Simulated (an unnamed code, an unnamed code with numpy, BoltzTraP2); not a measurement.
# HfSeS: band edges, effective masses and transport, part 2 of 3

Wanted: the gap, valleys, effective masses and constant-relaxation-time transport of HfSeS.

unnamed code; DFT PBEsol+D4, scalar-relativistic, plane waves, PAW.

So far, gap on the ground-state mesh (eV): step 2 (a first look on a coarse mesh) 0.691; step 3 (relaxing cell and atoms, k-mesh 9×9×6, smearing width 0.02 eV) 0.393; step 4 (relaxing cell and atoms, k-mesh 12×12×6, smearing width 0.02 eV) 0.353. The relaxed cell has a = 3.625, c = 5.874 Å (conventional setting).

## Step 5: Tighter thresholds

The runs that follow take small differences, which need a base closer to rest than an ordinary relaxation gives.

input.yaml reads:

```yaml
crystal:
  lattice:
    - [3.6245334491, -2.826e-07, 0.0]
    - [-1.8122664798, 3.1389381851, 0.0]
    - [0.0, 0.0, 5.8735382693]
  atoms:
    - { symbol: Hf, position: [0.0, 0.0, 0.9872428838] }
    - { symbol: Se, position: [0.3333333333, 0.6666666667, 0.2646622925] }
    - { symbol: S, position: [0.6666666667, 0.3333333333, 0.7480948238] }
kpoints:
  mp_grid: { grid: [12, 12, 6] }
hamiltonian:
  xc: pbesol
  dispersion: d4
scf:
  occupations: { method: fixed }
output:
  forces: true
  stress: true
  eigenvalues: true
relax:
  adjacent_minimum: "off"
  f_tol: 0.001
  max_steps: 60
  cell: { stress_tol: 0.01 }
```

On the command line:

```bash
dft run input.yaml --threads 2 --pin off --max-ram 5120MiB --backend cpu --events-out ev --progress --plain --runs-dir out
```

Numbers of over 12 decimals in the logs are rounded to 6 here.

The program printed:

```text
[...]
Crystal: 3 atoms, lattice volume = 66.824 Å³
Basis set: ecut = 420 eV, 1303 PW (Γ), exchange–correlation on 50×50×80 points (8 copies of the dense FFT grid, shifted against one another)
Bands: 29, of which v1, the nominal top of the filled ones, is band 24 counted from 1 (23 counted from 0)
Symmetry: 6 space group operations
[...]
k-points: 100 of 864 (time reversal used)
[...]
--- Relaxed structure (1 steps of the walk, 1 accepted, 1 SCFs on fresh bases) ---
[...]
cell:  # Å, volume = 66.8243 Å³
    - [3.624533, -2.8260647839828537e-7, 0.0]
    - [-1.812266, 3.138938, 0.0]
    - [0.0, 0.0, 5.8735382693]
  atoms:
    - { symbol: Hf, position: [0.0, 0.0, 0.987243] }
    - { symbol: Se, position: [0.333333, 0.666667, 0.264662] }
    - { symbol: S, position: [0.666667, 0.333333, 0.748095] }
[key lines of the parts left out:]
SCF converged after 7 iterations
Free energy (F): -21912.004379 eV
Fermi energy:    11.015035 eV
P = ⅓ Tr σ = -0.0010 GPa (-0.010 kbar)
```

The job ended after 13 s (2 threads of Intel Xeon Platinum 8488C (Sapphire Rapids), shared host; peak memory 0.52 GiB; 26 s of CPU time).

Little changed from the start: no atom moved by 0.005 Å and no cell edge by 0.1 %.

This step gave:

| Item | Value |
| --- | --- |
| pressure | -9.79e-4 GPa |

## Step 6: Bands over the whole zone

Transport needs the bands over the whole zone. They are solved at fixed density on 18×18×10 points, with empty bands.

input.yaml, the sections that differ from step 5:

```yaml
kpoints:
  mp_grid: { grid: [12, 12, 6] }
  band_path:
    path:
      - [[0.0, 0.0, 0.0], [0.5, 0.0, 0.0], [0.33333333, 0.33333333, 0.0], [0.0, 0.0, 0.0], [0.0, 0.0, 0.5], [0.5, 0.0, 0.5], [0.33333333, 0.33333333, 0.5], [0.0, 0.0, 0.5]]
      - [[0.5, 0.0, 0.5], [0.5, 0.0, 0.0]]
      - [[0.33333333, 0.33333333, 0.5], [0.33333333, 0.33333333, 0.0]]
    npoints: 8
scf:
  occupations: { method: gaussian, width: 0.01 }
  n_extra_bands: 9
output:
  eigenvalues: true
  boltztrap: { nscf_kmesh: [18, 18, 10] }
checkpoint:
  read: start.run
  write: ck
  compress: false
  write_wavefunctions: false
  write_every: 100000
# crystal, hamiltonian: as in step 5
# relax: removed
```

The program printed:

```text
Warning: checkpoint.read: basis.xc_grid differs: saved 2, current 1 (points along each axis for each point of the dense box; where the key is left out runs that use forces, runs that use the stress, dielectric runs by a finite field, finite-displacement phonons, runs of phonons.displacement_patterns under a GGA or a meta-GGA, phonons by method: dfpt, dielectric runs by the response, runs on support functions, runs on [...]
[...]
Crystal: 3 atoms, lattice volume = 66.824 Å³
Basis set: ecut = 420 eV, 1303 PW (Γ)
Bands: 33, of which v1, the nominal top of the filled ones, is band 24 counted from 1 (23 counted from 0)
Symmetry: 6 space group operations
[...]
k-points: 100 of 864 (time reversal used)
[...]
SCF iter   2: F=-21912.004411 eV  HF=-21912.004411 eV  |F-HF|=2.91e-11  |Δ(HF+E_count)|=   5.28e-8  Δρ=4.02e-7  dr2=1.18e-10  ethr=1.00e-12  ⟨swp⟩=5.4  Hψ=13108  notcnv=0
SCF 1 converged in 2 iterations: F = -21912.004411 eV  dr2 = 1.18e-10
[...]
NSCF: frozen V_eff on 75 k-points
[...]
SCF converged after 2 iterations
Free energy (F): -21912.004411 eV
[...]
Internal energy: -21912.004411 eV  (E = F + TS)
E sigma→0 (E₀):  -21912.004411 eV
Fermi energy:    11.191350 eV
[...]
--- Band table (eV; the first three rows and the last of 100) ---
  k-point 0: bands = [... 20 lower, 7.9435, 10.8977, 11.0150, 11.0150, 12.4865, 12.4865, 12.8678, 15.6307, ... 5 higher]
  k-point 1: bands = [... 20 lower, 7.9575, 10.2903, 10.9584, 10.9584, 12.4727, 12.4727, 13.0550, 15.9385, ... 5 higher]
  k-point 2: bands = [... 20 lower, 7.9864, 9.1860, 10.8490, 10.8490, 12.4446, 12.4446, 13.2087, 16.2487, ... 5 higher]
  k-point 99: bands = [... 20 lower, 6.8314, 8.1416, 8.8101, 8.8294, 13.3349, 13.5789, 13.6725, 16.7543, ... 5 higher]
```

It took 20 s on 2 threads; peak memory 0.65 GiB; 40 s of CPU time.

The electronic bands at the labelled points (eV, zero at the Fermi level of the run; v1 is the highest filled band, c1 the lowest empty one):

```tsv
point	v4	v3	v2	v1	c1	c2	c3	c4
Γ	-3.25	-0.29	-0.18	-0.18	1.29	1.29	1.68	4.44
halfway	-3.13	-3.04	-1.29	-1.07	0.80	2.52	2.60	4.92
M	-3.32	-3.05	-2.70	-1.64	0.36	3.38	3.51	5.11
halfway	-3.25	-3.07	-2.81	-2.25	1.45	3.01	3.29	4.90
K	-4.00	-3.05	-2.63	-2.25	1.99	2.80	3.25	4.80
halfway	-3.45	-3.08	-2.04	-1.15	1.33	2.17	3.19	4.21
Γ	-3.25	-0.29	-0.18	-0.18	1.29	1.29	1.68	4.44
halfway	-3.22	-1.45	-0.29	-0.29	1.27	1.27	1.96	4.90
A	-3.19	-2.70	-0.40	-0.40	1.24	1.24	2.05	5.23
halfway	-3.07	-2.68	-1.51	-1.27	0.75	2.64	3.03	4.39
L	-3.25	-3.06	-1.35	-1.27	0.18	3.38	3.51	4.64
halfway	-3.40	-3.05	-2.27	-1.75	1.01	3.10	3.13	4.71
H	-4.36	-3.05	-2.38	-2.36	2.14	2.39	2.48	5.56
halfway	-3.16	-2.55	-2.04	-1.48	1.57	1.81	3.39	4.42
A	-3.19	-2.70	-0.40	-0.40	1.24	1.24	2.05	5.23
jump to L	-3.25	-3.06	-1.35	-1.27	0.18	3.38	3.51	4.64
halfway	-3.16	-3.09	-2.00	-1.45	0.32	3.38	3.51	4.67
M	-3.32	-3.05	-2.70	-1.64	0.36	3.38	3.51	5.11
jump to H	-4.36	-3.05	-2.38	-2.36	2.14	2.39	2.48	5.56
halfway	-4.22	-2.69	-2.62	-2.49	2.07	2.58	2.83	5.21
K	-4.00	-3.05	-2.63	-2.25	1.99	2.80	3.25	4.80
```

On this path the gap is indirect, 0.35 eV, with the valence top at Γ and the conduction bottom at L. The least direct gap is 1.45 eV.

## Step 7: Effective masses

Central differences along 13 directions give the curvature at each extremum. Two step lengths are used, which the caption names.

input.yaml, the sections that differ from step 6:

```yaml
kpoints:
  mp_grid: { grid: [12, 12, 6] }
output:
  eigenvalues: true
  eigenstates:
    kpoints:
      - [0.0, -0.5, -0.5]
      - [0.004614899, -0.502307449, -0.5]
      - [0.0, -0.49600338, -0.5]
      - [0.0, -0.5, -0.492521579]
      - [0.003263226, -0.498805576, -0.5]
      - [0.003263227, -0.50445765, -0.5]
      - [0.003263227, -0.501631613, -0.494711958]
      - [0.003263227, -0.501631613, -0.505288042]
      [... 98 more points cut here ...]
# crystal, hamiltonian, scf, checkpoint: as in step 6
```

The program printed:

```text
[...]
Crystal: 3 atoms, lattice volume = 66.824 Å³
Basis set: ecut = 420 eV, 1303 PW (Γ)
Bands: 33, of which v1, the nominal top of the filled ones, is band 24 counted from 1 (23 counted from 0)
Symmetry: 6 space group operations
[...]
k-points: 100 of 864 (time reversal used)
[...]
SCF iter   2: F=-21912.004411 eV  HF=-21912.004411 eV  |F-HF|=2.91e-11  |Δ(HF+E_count)|=   5.28e-8  Δρ=4.02e-7  dr2=1.18e-10  ethr=1.00e-12  ⟨swp⟩=5.4  Hψ=13108  notcnv=0
SCF 1 converged in 2 iterations: F = -21912.004411 eV  dr2 = 1.18e-10
[...]
SCF converged after 2 iterations
Free energy (F): -21912.004411 eV
[...]
Internal energy: -21912.004411 eV  (E = F + TS)
E sigma→0 (E₀):  -21912.004411 eV
Fermi energy:    11.191350 eV
[...]
--- Band table (eV; the first three rows and the last of 100) ---
  k-point 0: bands = [... 20 lower, 7.9435, 10.8977, 11.0150, 11.0150, 12.4865, 12.4865, 12.8678, 15.6307, ... 5 higher]
  k-point 1: bands = [... 20 lower, 7.9575, 10.2903, 10.9584, 10.9584, 12.4727, 12.4727, 13.0550, 15.9385, ... 5 higher]
  k-point 2: bands = [... 20 lower, 7.9864, 9.1860, 10.8490, 10.8490, 12.4446, 12.4446, 13.2087, 16.2487, ... 5 higher]
  k-point 99: bands = [... 20 lower, 6.8314, 8.1416, 8.8101, 8.8294, 13.3349, 13.5789, 13.6725, 16.7543, ... 5 higher]
```

Wall time 9.7 s (2 threads); peak memory 0.51 GiB; 19 s of CPU time.

Numbers from this step:

```
gap                             : 0.3527 eV
least direct gap at the extrema : 1.448 eV
```

Principal masses from central differences at 0.008 and 0.03 1/Å; none where several bands meet, where no mass tensor could be fitted or where the gap at the point is too small for a parabola. Band extrema:

```tsv
band	point	k1	k2	k3	valleys in the zone	degeneracy	E - E_VBM (eV)	direct gap there (eV)	m1 (m_e)	m2 (m_e)	m3 (m_e)	DOS mass of one valley (m_e)	conductivity mass (m_e)	non-parabolicity (1/eV)
conduction	L	0	-0.5	-0.5	3	1	0.3527	1.448	0.203	0.691	2.8	0.732	0.445	-
valence	Γ	0	0	0	1	2	0	1.472	-	-	-	-	-	-
```

Cartesian directions of the cell. Directional masses, by row:

```tsv
band	point	branch from the edge	offset from the edge (eV)	m along 100 (m_e)	m along 010 (m_e)	m along 001 (m_e)	m along 110 (m_e)	m along 101 (m_e)	m along 011 (m_e)	m along 111 (m_e)
conduction	L	1	0	0.203	1.25	0.994	0.348	0.337	2.7	0.531
valence	Γ	1	0	0.316	0.316	1.93	0.316	0.577	0.754	0.388
valence	Γ	2	0	0.127	0.127	1.93	0.127	0.233	0.213	0.195
valence	Γ	3	0.1173	3.1	3.08	0.162	3.1	0.31	0.31	0.448
```

Band alignment, in eV, zero at the valence-band maximum:

```tsv
	energy (eV)
conduction L	0.35
valence Γ	0.00
valence Γ	0.00
valence Γ	-0.12
```

The refined gap is 0.353 eV, within a few meV of the value on the ground-state mesh. Spin–orbit coupling is left out, and with these heavy atoms it can move the edges and change the masses.

## Step 8: Boltzmann transport at constant relaxation time

The bands are interpolated by star functions and summed on a fine mesh. With rigid bands and one relaxation time τ, the Seebeck coefficient is free of τ and the conductivities scale with it.

This step: DFT PBEsol+D4, scalar-relativistic, plane waves, PAW (unnamed code with numpy post-processing).

Numbers from this step:

```
hole density-of-states mass at 300 K     : 0.818 m_e, all valleys
electron density-of-states mass at 300 K : 1.63 m_e, all valleys; rough where light
gap used                                 : 0.3527 eV
```

Rigid bands, constant relaxation time; rows that the mesh does not resolve are left out; y agrees with x. Transport, by row, the first 40 of 48 rows:

```tsv
T (K)	doping (cm^-3, + holes)	mu - E_VBM (eV)	S x (uV/K)	S z (uV/K)	sigma/tau x (1/(Ω m s))	sigma/tau z (1/(Ω m s))	kappa_e/tau x (W/(m K s))	kappa_e/tau z (W/(m K s))	S² sigma/tau x (W/(m K² s))	S² sigma/tau z (W/(m K² s))	R_H, B along z (cm³/C)	Lorenz number (1e-8 V²/K²)	conductivity mass (m_e)	minority/majority carriers	mean S with tau ~ 1/DOS (uV/K)
300	-1.00e21	0.5328	-75.4	-26.1	7.06e19	8.98e18	4.90e14	5.74e13	4.02e11	6.10e9	-0.00244	2.3	0.563	2.10e-11	-34.2
300	-3.00e20	0.4402	-118.1	-81.7	2.18e19	4.71e18	1.55e14	2.57e13	3.03e11	3.15e10	-0.00891	2.31	0.526	2.50e-9	-60.6
300	-1.00e20	0.3854	-182	-154.4	7.48e18	1.90e18	4.93e13	9.49e12	2.48e11	4.54e10	-0.0279	2.14	0.501	6.20e-8	-123.4
300	-3.00e19	0.3434	-272.9	-248.5	2.28e18	6.14e17	1.43e13	2.90e12	1.70e11	3.80e10	-0.0942	2.03	0.49	1.10e-6	-212.6
300	-1.00e19	0.3117	-363.6	-340.2	7.63e17	2.09e17	4.71e12	9.71e11	1.01e11	2.42e10	-0.284	2	0.487	1.10e-5	-302.5
300	-3.00e18	0.2795	-465.7	-442.7	2.29e17	6.33e16	1.43e12	2.98e11	4.98e10	1.24e10	-0.945	2.02	0.486	1.20e-4	-403.9
300	-1.00e18	0.2507	-557.8	-535.2	7.67e16	2.12e16	5.57e11	1.17e11	2.39e10	6.07e9	-2.81	2.35	0.485	0.0011	-492.6
300	-1.00e17	0.1936	-573.4	-579.9	9.49e15	2.57e15	7.78e11	1.80e11	3.12e9	8.64e8	-12.3	26.9	-	0.094	-314.3
300	1.00e17	0.1324	548.9	558.2	1.18e16	2.70e15	6.45e11	1.80e11	3.57e9	8.41e8	54.1	18.6	-	0.094	556.2
300	1.00e18	0.075	465.9	498.8	1.00e17	2.25e16	6.52e11	1.98e11	2.17e10	5.61e9	6.99	2.25	0.38	0.0011	404.4
300	3.00e18	0.0458	373.7	407	2.99e17	6.77e16	1.78e12	5.47e11	4.17e10	1.12e10	2.34	2.05	0.381	1.20e-4	311.4
300	1.00e19	0.0116	274.2	307.8	9.83e17	2.27e17	5.90e12	1.85e12	7.39e10	2.15e10	0.704	2.07	0.385	9.70e-6	211.8
300	3.00e19	-0.025	190.7	226	2.85e18	6.94e17	1.78e13	5.84e12	1.04e11	3.55e10	0.236	2.17	0.397	7.80e-7	127.9
300	1.00e20	-0.0795	118.9	163.3	8.59e18	2.45e18	5.84e13	2.08e13	1.21e11	6.53e10	0.0724	2.34	0.431	2.90e-8	55.1
300	3.00e20	-0.1505	79.6	113.4	2.17e19	9.15e18	1.55e14	5.83e13	1.37e11	1.18e11	0.0255	2.33	0.483	6.10e-10	31.6
300	1.00e21	-0.2747	44.8	43.4	6.15e19	3.08e19	4.28e14	2.16e14	1.23e11	5.81e10	0.00845	2.32	0.549	1.50e-12	28.8
600	-1.00e21	0.5158	-126.1	-63.4	6.96e19	7.80e18	8.39e14	8.14e13	1.11e12	3.13e10	-0.00243	2	0.575	3.10e-6	-78.3
600	-3.00e20	0.4077	-203.5	-141.4	2.14e19	3.54e18	2.70e14	3.03e13	8.85e11	7.08e10	-0.00853	2.06	0.548	8.40e-5	-131
600	-1.00e20	0.3346	-284.4	-225.3	7.23e18	1.37e18	9.72e13	1.25e13	5.85e11	6.94e10	-0.026	2.18	0.535	0.001	-205.3
600	-3.00e19	0.2667	-368.6	-303	2.24e18	4.47e17	4.88e13	1.00e13	3.04e11	4.11e10	-0.0809	3.64	0.522	0.013	-270.6
600	-1.00e19	0.2128	-364.7	-254.8	8.94e17	1.91e17	6.40e13	1.76e13	1.19e11	1.24e10	-0.126	12.3	-	0.098	-185.1
600	-3.00e18	0.174	-189.1	-17.1	5.71e17	1.38e17	9.01e13	2.37e13	2.04e10	40600000	0.125	26.6	-	0.43	49.6
600	-1.00e18	0.1595	-75.9	102.1	5.37e17	1.39e17	9.48e13	2.38e13	3.09e9	1.45e9	0.329	29.3	-	0.75	138.3
600	-1.00e17	0.1528	-19.4	155.2	5.35e17	1.43e17	9.50e13	2.32e13	2.02e8	3.45e9	0.428	29.3	-	0.97	173
600	1.00e17	0.1513	-6.9	166.5	5.36e17	1.44e17	9.48e13	2.31e13	25200000	4.00e9	0.449	29.1	-	0.97	180.1
600	1.00e18	0.1445	48.5	214	5.45e17	1.51e17	9.34e13	2.22e13	1.28e9	6.93e9	0.535	28.1	-	0.75	208.3
600	3.00e18	0.13	154	295.4	5.95e17	1.74e17	8.64e13	1.99e13	1.41e10	1.52e10	0.657	23.5	-	0.43	250.4
600	1.00e19	0.0905	299.8	380.3	9.74e17	3.13e17	5.94e13	1.40e13	8.75e10	4.52e10	0.564	9.79	-	0.096	272.1
600	3.00e19	0.0344	289.2	341.8	2.45e18	8.30e17	4.83e13	1.47e13	2.05e11	9.70e10	0.244	3.24	0.448	0.012	214.7
600	1.00e20	-0.0402	210.7	253.5	7.59e18	2.83e18	1.01e14	3.67e13	3.37e11	1.82e11	0.0767	2.21	0.47	8.50e-4	132.2
600	3.00e20	-0.1264	144.3	170.4	2.07e19	9.10e18	2.66e14	1.06e14	4.30e11	2.64e11	0.0265	2.11	0.503	5.30e-5	79.1
600	1.00e21	-0.2658	82.9	87.1	6.03e19	3.02e19	7.70e14	3.81e14	4.15e11	2.30e11	0.00852	2.12	0.56	1.10e-6	53.1
900	-1.00e21	0.4901	-161.1	-96.2	6.78e19	6.68e18	1.10e15	9.83e13	1.76e12	6.19e10	-0.00245	1.8	0.595	2.70e-4	-114.9
900	-3.00e20	0.3595	-248.3	-171.9	2.10e19	2.76e18	4.14e14	5.80e13	1.29e12	8.17e10	-0.00811	2.2	0.57	0.0048	-176.2
900	-1.00e20	0.2657	-300.1	-174.6	7.66e18	1.18e18	3.45e14	8.87e13	6.90e11	3.61e10	-0.0188	5.24	-	0.046	-185.7
900	-3.00e19	0.1915	-218.9	21.6	3.84e18	7.90e17	5.13e14	1.31e14	1.84e11	3.69e8	-0.00219	15.2	-	0.29	-34
900	-1.00e19	0.1596	-108.6	148	3.29e18	8.23e17	5.79e14	1.28e14	3.89e10	1.80e10	0.0353	19.3	-	0.65	66.5
900	-3.00e18	0.1475	-58	189.7	3.22e18	8.68e17	5.88e14	1.23e14	1.08e10	3.12e10	0.0531	19.8	-	0.88	99.9
900	-1.00e18	0.144	-43	200.6	3.22e18	8.84e17	5.89e14	1.22e14	5.95e9	3.56e10	0.0582	19.7	-	0.96	108.7
900	-1.00e17	0.1424	-36.2	205.3	3.21e18	8.92e17	5.89e14	1.21e14	4.22e9	3.76e10	0.0605	19.7	-	1	112.6
```

Mean of the diagonal. The Seebeck coefficient by p-type doping:

```tsv
p-type doping (cm^-3)	300 K (μV/K)	600 K (μV/K)	900 K (μV/K)
1.0e17	552	50.9	45.6
1.0e18	477	104	51.7
3.0e18	385	201	65
1.0e19	285	327	109
3.0e19	202	307	198
1.0e20	134	225	250
3.0e20	90.8	153	195
1.0e21	44.3	84.3	116
```

Density of states against energy, zero at the valence-band maximum; read off at these points:

```tsv
energy (eV)	density of states (states/eV/cell)
-1.50	2.63
-1.40	3.31
-1.30	3.10
-1.20	2.64
-1.10	1.98
-1.00	1.42
-0.90	1.19
-0.80	1.03
-0.70	0.906
-0.60	0.725
-0.50	0.689
-0.40	0.552
-0.30	0.491
-0.20	0.351
-0.10	0.144
0.00	0.01
0.10	0
0.20	0
0.30	0
0.40	0.201
0.50	0.518
0.60	0.973
0.70	0.981
0.80	0.965
0.90	1.09
1.00	1.18
1.10	1.37
1.20	1.30
1.30	1.46
1.40	1.68
1.50	2.53
1.52	2.69
1.60	2.47
1.70	1.48
1.80	1.04
```

The hot, lightly doped rows show conduction by both carriers. Its onset is set by the gap, which a semilocal level does not get right.

Settings: bands on 18×18×10 points, 1871 star functions (5 a point), sums on 99×99×50; no shift of the gap.

The thermal density-of-states mass of electrons, 1.6 mₑ, agrees with 1.5 mₑ from the curvature and the valley count.

[end of part 2 of 3]

[Launcher and loader lines and one remark on files are left out of these logs.]

[Logs are printed without paths, hosts, clocks, repeated set-up lines and the standing remarks that a program may print on its own settings, such as how far it seeks lower states.]

[Hosts, paths, dates, database ids (printed as entryN), source tags and the programs' standing remarks are cut or masked in the printed files.]
